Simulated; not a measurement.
# C_i (4-fold void) in SiC (P6_3mc), charge −2

Wanted: the geometry of C_i (4-fold void) at charge −2 in SiC (P6_3mc), and the states that it brings. We take a cell of 108 host atoms with 1 C put in.

Method: plane-wave PAW DFT, r2SCAN; relaxation and single points of a defect supercell at fixed charge in a uniform background.

### Step 1. Set-up

The cell holds 109 atoms: 54 Si and 55 C. Its edges and angles: a = 9.236 Å, b = 9.236 Å, c = 15.108 Å, α = 90.0°, β = 90.0°, γ = 120.0°. It derives from SiC (space group P6_3mc). Nearest the centre at fractional (0.667, 0.667, 0.125): C109 at 0.00 Å, Si100 at 1.89 Å, Si88 at 1.89 Å, Si52 at 1.89 Å, Si102 at 1.89 Å, C108 at 2.18 Å, C96 at 2.18 Å, C60 at 2.18 Å. The cell carries charge −2.

The host's dielectric constants go in as inputs: (7.09, 7.09, 7.35) for the electrons alone, (10.43, 10.43, 10.95) with the ions, computed on the host (DFPT, PBEsol, on the r2SCAN cell), and a cell off the functional's own equilibrium shifts the ionic part.

The cell's shortest repeat is 9.2 Å.

### Step 2. Relaxing the atoms, r2SCAN

Each atom starts 0.05 Å or so off its site in a random direction: a symmetric start keeps its symmetry, and would miss off-centre moves and Jahn–Teller distortions. Forces are taken at one point at (¼, ¼, ¼). The cell holds 2 electrons more than the neutral one, with a uniform background that keeps it neutral on the whole.

qm2.relax/input.yaml reads:

```yaml
crystal:
  lattice:
    - [9.23599493, 0.0, 0.0]
    - [-4.61799746, 7.99860624, 0.0]
    - [0.0, 0.0, 15.1078644]
  atoms:
    - { symbol: Si, position: [0.11111111, 0.22222222, 0.8329854] }
    - { symbol: Si, position: [0.22222222, 0.11111111, 0.3329854] }
[... 1 atom line left out ...]
    - { symbol: Si, position: [0.11111111, 0.22222222, 0.16650102] }
[... 1 atom line left out ...]
    - { symbol: Si, position: [0.0, 0.0, 0.99972248] }
[... 3 atom lines left out ...]
    - { symbol: C, position: [0.22222222, 0.11111111, 0.20799668] }
[... 1 atom line left out ...]
    - { symbol: C, position: [0.11111111, 0.22222222, 0.04152848] }
[... 1 atom line left out ...]
    - { symbol: Si, position: [0.22222222, 0.44444444, 0.3329854] }
[... 1 atom line left out ...]
    - { symbol: Si, position: [0.11111111, 0.55555556, 0.16650102] }
[... 5 atom lines left out ...]
    - { symbol: C, position: [0.22222222, 0.44444444, 0.20799668] }
[... 1 atom line left out ...]
    - { symbol: C, position: [0.11111111, 0.55555556, 0.04152848] }
[... 3 atom lines left out ...]
    - { symbol: Si, position: [0.11111111, 0.88888889, 0.16650102] }
[... 1 atom line left out ...]
    - { symbol: Si, position: [0.0, 0.66666667, 0.99972248] }
[... 3 atom lines left out ...]
    - { symbol: C, position: [0.22222222, 0.77777778, 0.20799668] }
[... 1 atom line left out ...]
    - { symbol: C, position: [0.11111111, 0.88888889, 0.04152848] }
[... 3 atom lines left out ...]
    - { symbol: Si, position: [0.44444444, 0.22222222, 0.16650102] }
[... 7 atom lines left out ...]
    - { symbol: C, position: [0.44444444, 0.22222222, 0.04152848] }
    - { symbol: Si, position: [0.44444444, 0.55555556, 0.8329854] }
    - { symbol: Si, position: [0.55555556, 0.44444444, 0.3329854] }
[... 1 atom line left out ...]
    - { symbol: Si, position: [0.44444444, 0.55555556, 0.16650102] }
[... 1 atom line left out ...]
    - { symbol: Si, position: [0.33333333, 0.33333333, 0.99972248] }
[... 3 atom lines left out ...]
    - { symbol: C, position: [0.55555556, 0.44444444, 0.20799668] }
[... 1 atom line left out ...]
    - { symbol: C, position: [0.44444444, 0.55555556, 0.04152848] }
[... 1 atom line left out ...]
    - { symbol: Si, position: [0.55555556, 0.77777778, 0.3329854] }
[... 1 atom line left out ...]
    - { symbol: Si, position: [0.44444444, 0.88888889, 0.16650102] }
[... 1 atom line left out ...]
    - { symbol: Si, position: [0.33333333, 0.66666667, 0.99972248] }
[... 3 atom lines left out ...]
    - { symbol: C, position: [0.55555556, 0.77777778, 0.20799668] }
[... 1 atom line left out ...]
    - { symbol: C, position: [0.44444444, 0.88888889, 0.04152848] }
[... 1 atom line left out ...]
    - { symbol: Si, position: [0.88888889, 0.11111111, 0.3329854] }
[... 1 atom line left out ...]
    - { symbol: Si, position: [0.77777778, 0.22222222, 0.16650102] }
[... 1 atom line left out ...]
    - { symbol: Si, position: [0.66666667, 0.0, 0.99972248] }
[... 3 atom lines left out ...]
    - { symbol: C, position: [0.88888889, 0.11111111, 0.20799668] }
[... 1 atom line left out ...]
    - { symbol: C, position: [0.77777778, 0.22222222, 0.04152848] }
    - { symbol: Si, position: [0.77777778, 0.55555556, 0.8329854] }
    - { symbol: Si, position: [0.88888889, 0.44444444, 0.3329854] }
[... 1 atom line left out ...]
    - { symbol: Si, position: [0.77777778, 0.55555556, 0.16650102] }
[... 1 atom line left out ...]
    - { symbol: Si, position: [0.66666667, 0.33333333, 0.99972248] }
[... 3 atom lines left out ...]
    - { symbol: C, position: [0.88888889, 0.44444444, 0.20799668] }
[... 1 atom line left out ...]
    - { symbol: C, position: [0.77777778, 0.55555556, 0.04152848] }
    - { symbol: Si, position: [0.77777778, 0.88888889, 0.8329854] }
    - { symbol: Si, position: [0.88888889, 0.77777778, 0.3329854] }
[... 1 atom line left out ...]
    - { symbol: Si, position: [0.77777778, 0.88888889, 0.16650102] }
[... 1 atom line left out ...]
    - { symbol: Si, position: [0.66666667, 0.66666667, 0.99972248] }
    - { symbol: C, position: [0.66666667, 0.66666667, 0.87436694] }
    - { symbol: C, position: [0.66666667, 0.66666667, 0.37436694] }
[... 1 atom line left out ...]
    - { symbol: C, position: [0.88888889, 0.77777778, 0.20799668] }
[... 1 atom line left out ...]
    - { symbol: C, position: [0.77777778, 0.88888889, 0.04152848] }
    - { symbol: C, position: [0.666667, 0.666667, 0.124613] }
  host:
    repeats: [3, 3, 1]
    atoms:
      - { symbol: Si, position: [0.33333333, 0.66666667, 0.8329854] }
      - { symbol: Si, position: [0.66666667, 0.33333333, 0.3329854] }
      # ... 10 more atoms of the perfect host
total_charge: -2
basis:
  ecutwfc: 500
  xc_grid: 2
hamiltonian:
  xc: r2scan
  pseudopotentials: { kind: paw, paw: { folder: soft_1 } }
kpoints:
  mp_grid: { grid: [1, 1, 1], shift: [0.25, 0.25, 0.25] }
scf:
  occupations: { method: fixed }
  max_iter: 100
output:
  forces: true
  charged_corrections:
    epsilon: [7.09, 7.09, 7.35]
    static_epsilon: [10.43, 10.43, 10.95]
    defect_position: [0.666667, 0.666667, 0.124613]
relax:
  f_tol: 0.02
  max_steps: 80
  random_displacement: { amplitude: 0.05, seed: 18 }
checkpoint:
  write: "../qm2.relax.run"
  compress: false
  write_wavefunctions: true
  write_every: 100000
```

On the command line:

```sh
$ dft run input.yaml --threads 4 --pin off --max-ram 15073MiB --backend cpu --events-out ev --progress --plain --runs-dir out
```

Numbers of over 12 decimals in the logs are rounded to 6 here.

What it wrote:

```text
[... repeated set-up lines and file paths are left out, and long positions are rounded to six places ...]
Engine: dft, aarch64-unknown-linux-gnu
Pseudopotentials: kind: paw
Pseudopotential: Si, paw, valence charge 4, recommended cutoff 500 eV (meta_gga), soft_1/Si.paw
Pseudopotential: C, paw, valence charge 4, recommended cutoff 500 eV (meta_gga), soft_1/C.paw
Functional definition: r2SCAN
  parameter k0 = 0.174
  parameter k1 = 0.065
  parameter a1 = 4.9479
  exchange = r2scan_x(k0 = k0, k1 = k1, a1 = a1)
  correlation = r2scan_c
Crystal: 109 atoms, lattice volume = 1116.095 Å³
Basis set: ecut = 500 eV, 28399 PW (Γ), exchange–correlation on 144×144×240 points (8 copies of the dense FFT grid, shifted against one another)
Bands: 328, of which v1, the nominal top of the filled ones, is band 219 counted from 1 (218 counted from 0)
Symmetry: 1 space group operations
k-points: 1
Non-local potential: Si, projectors of the file, l = 0: 2, l = 1: 2, l = 2: 1
Non-local potential: C, projectors of the file, l = 0: 2, l = 1: 2, l = 2: 1
PAW form: soft (Blöchl's): semilocal exchange-correlation on the pseudo side does not see the compensation charge
PAW frozen core: Si, regenerated for the run's functional (the file was generated under x = pbe(κ = 0.804, μ = 0.219515), c = pbe(β = 0.066725))
PAW frozen core: C, regenerated for the run's functional (the file was generated under x = pbe(κ = 0.804, μ = 0.219515), c = pbe(β = 0.066725))
PAW one-centre angular grid: Si, 302 points (default); XC on 160 Gauss nodes
PAW one-centre angular grid: C, 302 points (default); XC on 219 of its mesh's 2255 points in the sphere
Initial density: superposition of atomic densities (chi_scale 0.1, normalization cell, long waves kept (reshape's long-wave potential 0.15 eV rms))
Initial wavefunctions: pseudopotential atomic-orbital guess
Functional: x = r2scan, c = r2scan; τ floored in thin density (d = 2e-4 eV/Å³)
SCF iter   1: F=—  HF=-48405.190206 eV  |F-HF|=—  |Δ(HF+E_count)|=         —  Δρ=1.31e-1  dr2=2.40e2  dr2_τ=2.78e1  ethr=3.10e-3  ⟨swp⟩=5.0  Hψ=1124  notcnv=0  defer=106
preconditioner: auto → Resta (q_TF=auto, 2.334 Å⁻¹)  ε∞=3.9  [insulator: Δε(μ)=0.122 eV  Ē_g=13.625 eV  n_scr=244 (ndim 8)  ℏωp=23.3 eV  f_vac=0.000  ε∞_Penn≈3.9]
SCF iter   2: F=—  HF=-48349.170749 eV  |F-HF|=—  |Δ(HF+E_count)|=    5.60e1  Δρ=5.18e-2  dr2=6.06e1  dr2_τ=3.59e0  ethr=3.10e-3  ⟨swp⟩=4.0  Hψ=689  notcnv=0  defer=106
SCF iter   3: F=—  HF=-48355.432266 eV  |F-HF|=—  |Δ(HF+E_count)|=    6.26e0  Δρ=3.81e-2  dr2=4.85e1  dr2_τ=1.91e0  ethr=3.10e-3  ⟨swp⟩=5.0  Hψ=571  notcnv=0  defer=106
SCF iter   4: F=—  HF=-48350.649196 eV  |F-HF|=—  |Δ(HF+E_count)|=    4.78e0  Δρ=1.92e-2  dr2=1.14e1  dr2_τ=1.13e-1  ethr=3.10e-3  ⟨swp⟩=4.0  Hψ=564  notcnv=0  defer=107
SCF iter   5: F=—  HF=-48351.063750 eV  |F-HF|=—  |Δ(HF+E_count)|=   4.15e-1  Δρ=1.98e-2  dr2=3.57e1  dr2_τ=2.36e-1  ethr=2.60e-3  ⟨swp⟩=3.0  Hψ=369  notcnv=0  defer=104  recentre
SCF iter   6: F=—  HF=-48350.025907 eV  |F-HF|=—  |Δ(HF+E_count)|=    1.04e0  Δρ=5.72e-3  dr2=2.27e0  dr2_τ=6.85e-3  ethr=2.60e-3  ⟨swp⟩=3.0  Hψ=343  notcnv=0  defer=106
SCF iter   7: F=—  HF=-48349.900869 eV  |F-HF|=—  |Δ(HF+E_count)|=   1.25e-1  Δρ=3.49e-3  dr2=1.02e0  dr2_τ=7.45e-3  ethr=5.19e-4  ⟨swp⟩=2.0  Hψ=337  notcnv=0  defer=107
SCF iter   8: F=—  HF=-48349.813071 eV  |F-HF|=—  |Δ(HF+E_count)|=   8.78e-2  Δρ=8.15e-4  dr2=1.97e-2  dr2_τ=4.57e-4  ethr=2.33e-4  ⟨swp⟩=3.0  Hψ=232  notcnv=0  defer=107
SCF iter   9: F=—  HF=-48349.813266 eV  |F-HF|=—  |Δ(HF+E_count)|=   1.95e-4  Δρ=4.84e-4  dr2=6.32e-3  dr2_τ=2.36e-4  ethr=4.49e-6  ⟨swp⟩=3.0  Hψ=505  notcnv=0  defer=107
SCF iter  10: F=—  HF=-48349.812861 eV  |F-HF|=—  |Δ(HF+E_count)|=   4.04e-4  Δρ=3.05e-4  dr2=7.80e-3  dr2_τ=8.60e-5  ethr=1.44e-6  ⟨swp⟩=2.0  Hψ=392  notcnv=0  defer=107
SCF iter  11: F=—  HF=-48349.812553 eV  |F-HF|=—  |Δ(HF+E_count)|=   3.08e-4  Δρ=1.83e-4  dr2=3.05e-3  dr2_τ=9.30e-6  ethr=1.44e-6  ⟨swp⟩=1.0  Hψ=225  notcnv=0  defer=107
SCF iter  12: F=—  HF=-48349.812386 eV  |F-HF|=—  |Δ(HF+E_count)|=   1.67e-4  Δρ=3.58e-5  dr2=8.42e-5  dr2_τ=5.85e-7  ethr=6.97e-7  ⟨swp⟩=2.0  Hψ=227  notcnv=0  defer=107
SCF iter  13: F=-48349.812383 eV  HF=-48349.812385 eV  |F-HF|=1.88e-6  |Δ(HF+E_count)|=   8.05e-7  Δρ=9.13e-6  dr2=2.30e-6  dr2_τ=7.73e-8  ethr=2.28e-9  ⟨swp⟩=3.0  Hψ=1106  notcnv=0
SCF 1 converged in 13 iterations: F = -48349.812383 eV  dr2 = 2.30e-6
  greatest PAW one-centre occupation: 0.767 electrons in one spin orbital (limit 2), on the C atom at site 108 (counted from 0), in its partial waves of l = 0
relax step   1: F+E_penalty+E_count = -48349.81238344 eV  Δ(F+E_penalty+E_count) = +0.000e0 eV  max|allowed force component| = 2.978e0 eV/Å  Δτ_max = 0.0000 Å  (13 SCF iters, dr2 threshold 1.00e-5 eV, accepted)
[... the SCF cycles and remarks between the steps are left out from here to the last step ...]
relax step   2: F+E_penalty+E_count = -48353.20011651 eV  Δ(F+E_penalty+E_count) = -3.388e0 eV  max|allowed force component| = 1.790e0 eV/Å  Δτ_max = 0.0926 Å  (7 SCF iters, dr2 threshold 1.00e-4 eV, accepted)
relax step   3: F+E_penalty+E_count = -48354.48681254 eV  Δ(F+E_penalty+E_count) = -1.287e0 eV  max|allowed force component| = 1.839e0 eV/Å  Δτ_max = 0.2000 Å  (7 SCF iters, dr2 threshold 1.00e-4 eV, accepted)
relax step   4: F+E_penalty+E_count = -48355.01768202 eV  Δ(F+E_penalty+E_count) = -5.309e-1 eV  max|allowed force component| = 1.440e0 eV/Å  Δτ_max = 0.0681 Å  (5 SCF iters, dr2 threshold 1.00e-4 eV, accepted)
relax step   5: F+E_penalty+E_count = -48355.20212864 eV  Δ(F+E_penalty+E_count) = -1.844e-1 eV  max|allowed force component| = 1.594e0 eV/Å  Δτ_max = 0.1177 Å  (6 SCF iters, dr2 threshold 1.00e-4 eV, accepted)
relax step   6: F+E_penalty+E_count = -48355.58821129 eV  Δ(F+E_penalty+E_count) = -3.861e-1 eV  max|allowed force component| = 1.413e0 eV/Å  Δτ_max = 0.0577 Å  (5 SCF iters, dr2 threshold 1.00e-4 eV, accepted)
relax step   7: F+E_penalty+E_count = -48355.96961218 eV  Δ(F+E_penalty+E_count) = -3.814e-1 eV  max|allowed force component| = 1.282e0 eV/Å  Δτ_max = 0.1305 Å  (5 SCF iters, dr2 threshold 1.00e-4 eV, accepted)
relax step   8: F+E_penalty+E_count = -48356.04716018 eV  Δ(F+E_penalty+E_count) = -7.755e-2 eV  max|allowed force component| = 1.631e0 eV/Å  Δτ_max = 0.1957 Å  (6 SCF iters, dr2 threshold 1.00e-4 eV, accepted)
relax step   9: F+E_penalty+E_count = -48356.17714792 eV  Δ(F+E_penalty+E_count) = -1.300e-1 eV  max|allowed force component| = 3.631e-1 eV/Å  Δτ_max = 0.1065 Å  (5 SCF iters, dr2 threshold 1.00e-4 eV, accepted)
relax step  10: F+E_penalty+E_count = -48356.18878368 eV  Δ(F+E_penalty+E_count) = -1.164e-2 eV  max|allowed force component| = 1.130e-1 eV/Å  Δτ_max = 0.0178 Å  (5 SCF iters, dr2 threshold 8.24e-6 eV, accepted)
relax step  11: F+E_penalty+E_count = -48356.19281912 eV  Δ(F+E_penalty+E_count) = -4.035e-3 eV  max|allowed force component| = 1.782e-2 eV/Å  Δτ_max = 0.0061 Å  (5 SCF iters, dr2 threshold 7.99e-7 eV, accepted)
iter 1 solved again at ethr=7.95e-11 eV; its pass at ethr=3.10e-3 eV (dr2=3.48e-7 eV) is discarded
SCF iter   1: F=—  HF=-48356.192819 eV  |F-HF|=—  |Δ(HF+E_count)|=         —  Δρ=4.78e-6  dr2=3.48e-7  dr2_τ=2.91e-8  ethr=7.95e-11  ⟨swp⟩=1.0  Hψ=739  notcnv=0  defer=105
SCF iter   2: F=-48356.192819 eV  HF=-48356.192819 eV  |F-HF|=3.53e-8  |Δ(HF+E_count)|=   1.25e-8  Δρ=2.54e-6  dr2=5.54e-8  dr2_τ=3.69e-9  ethr=2.28e-11  ⟨swp⟩=3.0  Hψ=1001  notcnv=0
SCF 12 converged in 2 iterations: F = -48356.192819 eV  dr2 = 5.54e-8
relax step  12: F+E_penalty+E_count = -48356.19281929 eV  Δ(F+E_penalty+E_count) = -1.670e-7 eV  max|allowed force component| = 1.786e-2 eV/Å  Δτ_max = 0.0000 Å  (2 SCF iters, accepted)
NSCF: frozen V_eff on 1 k-points
the band table was solved once a step of the walk had ended and its energy, with any forces and stress, was formed, with the checks that follow a solve (1727 applications of the Hamiltonian). They found nothing against the state; [...]
iter 1 solved again at ethr=1.27e-11 eV; its pass at ethr=3.10e-3 eV (dr2=5.55e-8 eV) is discarded
SCF iter   1: F=—  HF=-48356.192819 eV  |F-HF|=—  |Δ(HF+E_count)|=         —  Δρ=2.54e-6  dr2=5.54e-8  dr2_τ=3.69e-9  ethr=1.27e-11  ⟨swp⟩=1.0  Hψ=913  notcnv=0
SCF iter   2: F=-48356.192819 eV  HF=-48356.192819 eV  |F-HF|=1.53e-8  |Δ(HF+E_count)|=   2.55e-8  Δρ=1.62e-6  dr2=2.28e-8  dr2_τ=4.29e-10  ethr=1.27e-11  ⟨swp⟩=3.0  Hψ=716  notcnv=0
SCF 13 converged in 2 iterations: F = -48356.192819 eV  dr2 = 2.28e-8
NSCF: frozen V_eff on 1 k-points
the band table was solved once a step of the walk had ended and its energy, with any forces and stress, was formed, with the checks that follow a solve (1056 applications of the Hamiltonian). They found nothing against the state; [...]
SCF converged after 2 iterations
Free energy (F): -48356.192819 eV
Harris-Foulkes:  -48356.192819 eV  (|F-HF|=1.53e-8)
Internal energy: -48356.192819 eV  (E = F + TS)
E sigma→0 (E₀):  -48356.192819 eV
Fermi energy:    11.545481 eV
--- Per-component energies (eV) ---
  E_band       = 1425.176586
  E_kinetic    = 7358.896787
  E_local      = -5291.403170  (includes V_loc(G=0)·N_el)
  E_nonlocal   = 2411.744052
  E_hartree    = 1813.610650
  E_xc         = -5553.327045
  E_vxc        = -6467.801622  (∫ρ·V_xc dr)
  E_paw        = -33578.679728  (= ΣΔE_a)
  E_vpaw       = -515.416763  (= ΣTr[D̂ρ^β])
  E_aug_tail   = 0.000804  (compensation charges beyond the density's cutoff)
  E_vtau       = 301.935340  (kinetic-family band-sum trace: ∫τ·v_τ [+ j·A + Jᵃ·Aᵃ] dr)
  E_ewald      = -15511.545219
  E_core_change = -5.489951  (= ΣΔE_core)
  E_smearing   = -0.000000  (= −TS)
  E_closure    = 0.000000  (closes the sum)
  E_deformation_potential = -36.381886  (in the stress; not in F)
  Σ components = -48356.192819   (vs F -48356.192819, Δ=0.00e0)
--- Forces (eV/Å), atoms counted from 1 ---
  atom   1  Si    -0.00089985     0.00102078    -0.00389350
  atom   2  Si    -0.01679346    -0.00075018     0.00540633
  [... 49 atoms left out ...]
  atom  52  Si    -0.01232525    -0.00139317    -0.00011770
  [... 7 atoms left out ...]
  atom  60  C      0.00666756     0.00636849     0.00076100
  [... 9 atoms left out ...]
  atom  70  C     -0.01545372    -0.00350358     0.00051006
  [... 17 atoms left out ...]
  atom  88  Si    -0.00042809     0.00322586     0.00176188
  [... 7 atoms left out ...]
  atom  96  C     -0.01310271     0.00786772     0.00905435
  [... 3 atoms left out ...]
  atom 100  Si     0.00368488     0.01597391    -0.01465499
  [... 1 atom left out ...]
  atom 102  Si    -0.00445028     0.00575966    -0.00320180
  [... 3 atoms left out ...]
  atom 106  C      0.00501686    -0.00126042    -0.00414782
  [... 1 atom left out ...]
  atom 108  C     -0.00287609    -0.01789361     0.01711105
  atom 109  C      0.01572197     0.00406451    -0.01060097
  max |Σ_I F_I| component: 3.75e-2 eV/Å
--- Charged-cell corrections in eV (Makov–Payne, q = -2.000 e, ε = [10.430, 10.430, 10.950]) ---
  F (periodic)     = -48356.192819  (uncorrected; the corrections below are reported, never added to it)
  E_corr1          = +0.666091  (monopole, q²α_M/2ε̄L, of the cell on which ε is isotropic)
  F Makov-Payne    = -48355.526728  (F + E_corr1; no measured alignment; for a localised charge, not one spread in a band: unchecked)
  no potential alignment in this run, which stands beside a crystal: run the host's input off dft write-host-input, and read the two finished runs by dft place-levels (neither reads a slab, a wire or a sheet, whose cell leaves a vacuum)
--- Band table (eV) ---
  k-point 0: bands = ["-6.6445", "-6.3935", "-6.0630", "-5.9823", [... 320 left out ...] "18.1711", "18.2014", "18.2170", "18.2607"]
--- Relaxed structure (12 steps of the walk, 12 accepted, 0 SCFs on fresh bases) ---
  F+E_penalty+E_count = -48356.19281929 eV   max|allowed force component| = 1.786e-2 eV/Å
  atoms:
    - { symbol: Si, position: [0.110636, 0.221573, 0.831157] }
    - { symbol: Si, position: [0.221350, 0.110846, 0.332213] }
    [... 49 atoms left out ...]
    - { symbol: Si, position: [0.433686, 0.531067, 0.161153] }
    [... 7 atoms left out ...]
    - { symbol: C, position: [0.419691, 0.539875, 0.033437] }
    [... 9 atoms left out ...]
    - { symbol: C, position: [0.556947, 0.775649, 0.208405] }
    [... 17 atoms left out ...]
    - { symbol: Si, position: [0.760551, 0.571495, 0.170033] }
    [... 7 atoms left out ...]
    - { symbol: C, position: [0.772876, 0.559360, 0.043410] }
    [... 3 atoms left out ...]
    - { symbol: Si, position: [0.800930, 0.898454, 0.161252] }
    [... 1 atom left out ...]
    - { symbol: Si, position: [0.656427, 0.675787, 1.016396] }
    [... 3 atoms left out ...]
    - { symbol: C, position: [0.913563, 0.791071, 0.214552] }
    [... 1 atom left out ...]
    - { symbol: C, position: [0.792444, 0.912530, 0.033412] }
    - { symbol: C, position: [0.637932, 0.694132, 0.146415] }
```

Run time: 5.2 min. Hardware: 4 threads of Arm Neoverse V2, shared host; peak memory 3 GiB; 20 min of CPU time.

The steps of the relaxation:

| step | energy less that of the first step (eV) | largest force component (eV/Å) |
| --- | --- | --- |
| 1 | 0.0000 | 2.9779 |
| 2 | -3.3877 | 1.7895 |
| 3 | -4.6744 | 1.8393 |
| 4 | -5.2053 | 1.4396 |
| 5 | -5.3897 | 1.5936 |
| 6 | -5.7758 | 1.4126 |
| 7 | -6.1572 | 1.2818 |
| 8 | -6.2348 | 1.6310 |
| 9 | -6.3648 | 0.3631 |
| 10 | -6.3764 | 0.1130 |
| 11 | -6.3804 | 0.0178 |
| 12 | -6.3804 | 0.0179 |

The atoms that moved most (Å, from the sites as typed, ahead of the random displacement, the mean shift of all atoms taken out):

| atom | dx | dy | dz | length |
| --- | --- | --- | --- | --- |
| C109 | -0.383 | 0.221 | 0.329 | 0.551 |
| Si102 | -0.128 | 0.074 | 0.251 | 0.291 |
| Si88 | -0.224 | 0.128 | 0.053 | 0.263 |
| C58 | -0.005 | -0.207 | 0.099 | 0.229 |
| C108 | 0.035 | 0.190 | -0.123 | 0.229 |
| C60 | -0.147 | -0.125 | -0.123 | 0.229 |
| C106 | 0.175 | 0.107 | 0.098 | 0.228 |
| Si52 | 0.022 | -0.195 | -0.082 | 0.213 |

The largest force component ends at 0.0179 eV/Å, within the tolerance of 0.02 eV/Å. The energy fell by 6.38 eV, counted from the randomly displaced start.

Neighbours of C109 at the end:

```csv
atom,distance (Å)
C70,1.602
Si52,1.742
Si100,1.743
Si102,1.986
Si88,1.994
C106,2.462
C58,2.463
C60,2.477
C108,2.478
```

Among the atoms that came to bonding distance: C70–C109 1.60 Å (from 2.18).

(Part 1 of 2 ends here.)

[Logs are printed without paths, hosts, clocks, repeated set-up lines and the standing remarks that a program may print on its own settings, such as how far it seeks lower states.]

[Hosts, paths, dates, database ids (printed as entryN), source tags and the programs' standing remarks are cut or masked in the printed files.]

[A defect's name tells the site on which it was built; relaxed atoms can leave that site.]

[For some hosts the program warned that the k-mesh of the response run may be too coarse for force constants and the static dielectric constant; such warnings are not shown here.]
